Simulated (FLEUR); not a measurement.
# Fe3Ge: one coupling from two orders, and a test

Can a spin model with one coupling foretell the energy of a further order of Fe3Ge?

Calculated with FLEUR MaX-R8.1; PBE; all-electron FLAPW, Dirac cores, scalar-relativistic bands.

## 1. Starting point

The structure is cubic, space group Pm-3m (No. 221). The conventional cell has a = 3.661 Å, b = 3.661 Å, c = 3.661 Å, α = 90.00°, β = 90.00°, γ = 90.00°. Nearest to Fe lie 4 Ge at 2.59 Å and 8 Fe at 2.59 Å. Nearest to Ge lie 12 Fe at 2.59 Å. Farther neighbours are not listed.

Structure file:

```
Fe Ge
1.0
     3.66050    0.00000    0.00000
     0.00000    3.66050    0.00000
     0.00000    0.00000    3.66050
Fe Ge
3 1
Direct
  0.00000 0.50000 0.50000
  0.50000 0.50000 0.00000
  0.50000 0.00000 0.50000
  0.00000 0.00000 0.00000
```

The cell comes from a database of computed structures and need not be the stable phase.

## 2. The parallel order

All energies count from this run.

inpgen writes inp.xml from crystal.txt; cutoffs, mixing, functional, smearing and local orbitals are then set in the file. The k list default-1 (kpts.xml, not shown) is a Γ-centred 8×8×8 mesh; where the ranks do not divide the number of points, some are split in two of half the weight.

Input file inp.xml:

```
<?xml version="1.0" encoding="UTF-8" standalone="no"?>
<fleurInput fleurInputVersion="0.39">
   <comment>
      Fe3Ge
   </comment>
   <calculationSetup>
      <cutoffs Kmax="3.6" Gmax="10.8" GmaxXC="10.8" numbands="0"/>
      <scfLoop itmax="90" minDistance="0.00002" maxIterBroyd="15" imix="Anderson" alpha="0.05" precondParam="0.0" spinf="2.0" sdNocoIR="T"/>
      <coreElectrons ctail="T" frcor="F" kcrel="0" coretail_lmax="0"/>
      <xcFunctional name="pbe" relativisticCorrections="F"/>
      <magnetism jspins="2"/>
      <soc l_soc="F" theta="0.0" phi="0.0" spav="F"/>
      <expertModes spex="0" secvar="F"/>
      <geometryOptimization l_f="F" forcealpha="1.0" forcemix="BFGS" epsdisp="0.00001" epsforce="0.00001"/>
      <ldaU l_linMix="F" mixParam="0.05" spinf="1.0"/>
   </calculationSetup>
   <cell>
      <bzIntegration valenceElectrons="62.0" mode="hist" fermiSmearingEnergy="0.00183747">
         <kPointListSelection listName="default-1"/>
         <xi:include xmlns:xi="http://www.w3.org/2001/XInclude" href="kpts.xml"> </xi:include>
      </bzIntegration>
      <xi:include xmlns:xi="http://www.w3.org/2001/XInclude" href="sym.xml"> </xi:include>
      <bulkLattice scale="1.0">
         <bravaisMatrix>
            <row-1>    6.9173434617558840     0.0000000000000000     0.0000000000000000</row-1>
            <row-2>    0.0000000000000000     6.9173434617558840     0.0000000000000000</row-2>
            <row-3>    0.0000000000000000     0.0000000000000000     6.9173434617558840</row-3>
         </bravaisMatrix>
      </bulkLattice>
   </cell>
   <atomSpecies>
      <species name="Iron (Fe) 2.800" element="Fe" atomicNumber="26">
         <mtSphere radius="2.38" gridPoints="787" logIncrement="0.016"/>
         <atomicCutoffs lmax="8" lnonsphr="6"/>
         <electronConfig flipSpins="F">
            <coreConfig>(1s1/2) (2s1/2) (2p1/2) (2p3/2)</coreConfig>
            <valenceConfig>(3s1/2) (3p1/2) (3p3/2) (4s1/2) (3d3/2) (3d5/2)</valenceConfig>
            <stateOccupation state="(3d3/2)" spinUp="1.4" spinDown="1.0"/>
            <stateOccupation state="(3d5/2)" spinUp="3.0" spinDown="0.6"/>
         </electronConfig>
         <energyParameters s="4" p="4" d="3" f="4"/>
         <lo type="SCLO" l="0" n="3" eDeriv="0"/>
         <lo type="SCLO" l="1" n="3" eDeriv="0"/>
      </species>
      <species name="Germanium (Ge)" element="Ge" atomicNumber="32">
         <mtSphere radius="2.38" gridPoints="787" logIncrement="0.016"/>
         <atomicCutoffs lmax="8" lnonsphr="6"/>
         <electronConfig flipSpins="F">
            <coreConfig>(1s1/2) (2s1/2) (2p1/2) (2p3/2) (3s1/2) (3p1/2) (3p3/2)</coreConfig>
            <valenceConfig>(4s1/2) (3d3/2) (3d5/2) (4p1/2) (4p3/2)</valenceConfig>
            <stateOccupation state="(4p1/2)" spinUp="0.333333" spinDown="0.333333"/>
            <stateOccupation state="(4p3/2)" spinUp="0.666667" spinDown="0.666667"/>
         </electronConfig>
         <energyParameters s="4" p="4" d="3" f="4"/>
      </species>
   </atomSpecies>
   <atomGroups>
      <atomGroup species="Iron (Fe) 2.800">
         <relPos label="                   1">.0000000000 1.000/2.000 1.000/2.000</relPos>
         <relPos label="                   2">1.000/2.000 1.000/2.000 .0000000000</relPos>
         <relPos label="                   3">1.000/2.000 .0000000000 1.000/2.000</relPos>
         <force calculate="T" relaxXYZ="TTT"/>
      </atomGroup>
      <atomGroup species="Germanium (Ge)">
         <relPos label="                   4">.0000000000 .0000000000 .0000000000</relPos>
         <force calculate="T" relaxXYZ="TTT"/>
      </atomGroup>
   </atomGroups>
   <output dos="F" band="F" slice="F">
      <bandDOS minEnergy="-.5*Htr" maxEnergy="0.5*Htr" sigma="0.015" storeEVData="T"/>
      <plotting iplot="0" polar="F">
         <plot TwoD="T" vec1="  1.0  0.0  0.0" vec2="  0.0  1.0  0.0" vec3="  0.0  0.0  1.0" zero="  0.0  0.0  0.0" file="plot"/>
      </plotting>
      <moessbauerParams electricFieldGradient="F" isomerShift="F" coreHyperfine="F" valenceHyperfine="F"/>
   </output>
</fleurInput>
```

Input file crystal.txt:

```
Fe3Ge
&input film=F cartesian=F /
3.66050052000  0.00000000000  0.00000000000
0.00000000000  3.66050052000  0.00000000000
0.00000000000  0.00000000000  3.66050052000
1.8897261246
1.0 1.0 1.0

4
26 0.00000000000  0.50000000000  0.50000000000 : 2.800
26 0.50000000000  0.50000000000  0.00000000000 : 2.800
26 0.50000000000  0.00000000000  0.50000000000 : 2.800
32 0.00000000000  0.00000000000  0.00000000000

&kpt div1=8 div2=8 div3=8 gamma=T /
```

Run with:

```bash
> OMP_NUM_THREADS=1 inpgen -f crystal.txt > inpgen.log  # inp.xml is then edited as shown
> OMP_NUM_THREADS=1 mpirun -n 4 fleur_MPI > fleur.log
```

The program printed:

```text
Welcome to FLEUR        (www.flapw.de)
      MaX-Release 8.1          (www.max-centre.eu)

 ========== k-point set info ==========
 Selected k-point list: default-1
 k-point list type: mesh
 0 x 0 x 0
 Number of k points: 36

 [... set-up left out ...]
 Iteration:     1   Distance:      11.83882571 me/bohr^3
 Iteration:     2   Distance:      11.31961094 me/bohr^3
 Iteration:     3   Distance:       7.11660825 me/bohr^3
 Iteration:     4   Distance:       4.30441898 me/bohr^3
 Iteration:     5   Distance:       3.85585661 me/bohr^3
[...]
<sumOfEigenvalues value="    -3408.2867696126">
               <coreElectrons value="-3365.1005120586"/>
               <valenceElectrons value="-43.1862575540"/>
            </sumOfEigenvalues>
         [... left out ...]
            <freeEnergy value="-5917.5017112872"/>
            <extrapolationTo0K value="-5917.5013203355"/>
         </totalEnergy>
         <densityConvergence units="me/bohr^3">
            <chargeDensity spin="1" distance="0.0000059940"/>
            <chargeDensity spin="2" distance="0.0000157644"/>
            <overallChargeDensity distance="0.0000153640"/>
            <spinDensity distance="0.0000182438"/>
         </densityConvergence>
      </iteration>
```

It took 19 s on 4 MPI ranks of Intel Xeon 6975P-C (Granite Rapids), shared host; peak memory 0.23 GiB.

Spin moment in the muffin-tin sphere by atom:

| atom | spin moment in the muffin-tin sphere (μB) |
| --- | --- |
| Fe1 | 2.27 |
| Fe2 | 2.27 |
| Fe3 | 2.27 |
| Ge4 | -0.14 |

This step gave:

```yaml
free_energy: -161023.4247 eV
program_s_band_gap_on_this_mesh_in_a_metal_only_a_level_spacing: 0.02024 eV
magnetization: 6.567 μB
final_state: ferromagnetic, with opposed induced moments
```

After 23 cycles the largest moment stands at 2.27 μB.

## 3. The orders used for the fit

The other orders were run with the same settings, on meshes that hold the same points. Free energies are divided by the number of Fe atoms; q is in fractions of the reciprocal vectors of the first run's cell.

| order | atoms | mesh | free energy (eV) | eV per Fe | largest moment (μB) |
| --- | --- | --- | --- | --- | --- |
| F +++ | 4 | 8×8×8 | -161023.4247 | -53674.4749 | 2.27 |
| AF q=(0,0,1/2) +-+--+ | 8 | 8×8×4 | -322045.6266 | -53674.2711 | 2.13 |

## 4. Counting neighbours

With E = −Σ J e_i·e_j over ordered pairs of unit vectors, turning a neighbour from parallel to opposed costs 2J a Fe atom. So an order lies 2 Σ n J over the parallel one, n being the opposed neighbours in each shell.

| shell | distance (Å) | neighbours | opposed in AF q=(0,0,1/2) +-+--+ | opposed in AF q=(1/2,1/2,1/2) +-+-+- |
| --- | --- | --- | --- | --- |
| J1 | 2.59 | 8 | 5.33333 | 4 |
| J2 | 3.66 | 6 | 2 | 6 |

Only J1 is kept.

## 5. Solving

```
2 × 5.33333 × J1 = +203.8 meV    (AF q=(0,0,1/2) +-+--+)
J1 = +19.11 meV
```

## 6. The test

The couplings now give the orders that were left out:

```
2 × 4 × (+19.11) = +152.9 meV    (AF q=(1/2,1/2,1/2) +-+-+-)
```

The runs themselves:

| order | atoms | mesh | free energy (eV) | eV per Fe | largest moment (μB) | over the parallel order (meV) | foretold (meV) |
| --- | --- | --- | --- | --- | --- | --- | --- |
| AF q=(1/2,1/2,1/2) +-+-+- | 8 | 4×8×8 | -322045.9910 | -53674.3318 | 2.10 | +143.1 | +152.9 |

## 7. Mean-field temperature

```
gain of F +++ over disorder = (8 − 2 × 0) × (+19.11) = 152.9 meV
T = 2 × 152.9 / (3 × 0.08617) = 1183 K
```

## 8. Results

```
effective coupling of the reversed pairs, counted on J1 (Fe–Fe at 2.59 Å) : 19.1 meV
largest miss on the orders left out                                       : 9.8 meV
mean-field ordering temperature                                           : 1183 K
```

What this shows: The model misses the order left out by 9.8 meV, 4.8 % of the largest distance from the parallel order, so it holds on this test. The largest moments of the orders differ by 7.5 % of the greatest. One difference fixes one number: it sums all reversed shells and need not be the coupling of the nearest one, even in sign. Mean field overstates the temperature of the model, and classical spins understate it for small quantum spins, by up to the factor (S+1)/S.

[Logs and program files are shortened in this print: banners, set-up blocks, solver, clock and traceback lines can be left out without a mark of their own.]

[Logs are printed without paths, hosts, clocks, repeated set-up lines and the standing remarks that a program may print on its own settings, such as how far it seeks lower states.]

[Hosts, paths, dates, database ids (printed as entryN), source tags and the programs' standing remarks are cut or masked in the printed files.]

[Where a cell is said to come from a database of computed structures, the database is the Materials Project.]
